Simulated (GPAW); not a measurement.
KMgF3 (Pm-3m), treated twice.

```xyz
5
Lattice="3.9859 0.0000 0.0000 0.0000 3.9859 0.0000 0.0000 0.0000 3.9859" Properties=species:S:1:pos:R:3 pbc="T T T"
K     1.9930    1.9930    1.9930
Mg    0.0000    0.0000    0.0000
F     1.9930    0.0000    0.0000
F     0.0000    1.9930    0.0000
F     0.0000    0.0000    1.9930
```

The cell and positions come from the Crystallography Open Database and are kept as given unless a step says otherwise.

The first (GPAW, G0W0 on PBE, PAW, 4×4×4 mesh, 135 bands, screening to 96 eV, Godby-Needs plasmon pole) moved the gap on the mesh from 7.33 eV to 11.07 eV.

**Question.** What gap does the second give (GPAW, G0W0 on PBE, extrapolated in the cutoff, PAW, 4×4×4 mesh, screening to 160 eV, Godby-Needs plasmon pole)?

11.28 eV, that is +0.21 eV from the first. 

These stock PAW sets were not made for GW.

In the G0W0, extrapolated in the cutoff run levels were corrected at 2 k points alone, so a gap called «on the mesh» is the least over those, and an edge elsewhere would be missed.

Wall times in the study that this comes from, which may hold more runs than are used here (GPAW, PBE, KMgF3, 5 atoms, cutoff 600 eV), all on 4 MPI ranks of Arm Neoverse V1, shared host:

| run | k-mesh | bands | screening cutoff | frequencies | wall time |
| --- | --- | --- | --- | --- | --- |
| SCF | 6×6×6 | – | – | – | 13 s |
| states at fixed density | 4×4×4 | 301 | – | – | 40 s |
| G0W0 | 4×4×4 | 135 | 96 eV | plasmon pole | 56 s |
| G0W0 | 4×4×4 | – | 160 eV | plasmon pole | 5.2 min |

Each time is that of one step. Some steps read the files of earlier runs, which need not all be listed here.

[Paths, hosts, dates, memory and timing lines, banners, echoed tables and standing remarks are left out of the program output.]

[Logs are printed without paths, hosts, clocks, repeated set-up lines and the standing remarks that a program may print on its own settings, such as how far it seeks lower states.]

[Runs of the session that timed out or met a known fault of the program may be left out.]

[Hosts, paths, dates, database ids (printed as entryN), source tags and the programs' standing remarks are cut or masked in the printed files.]
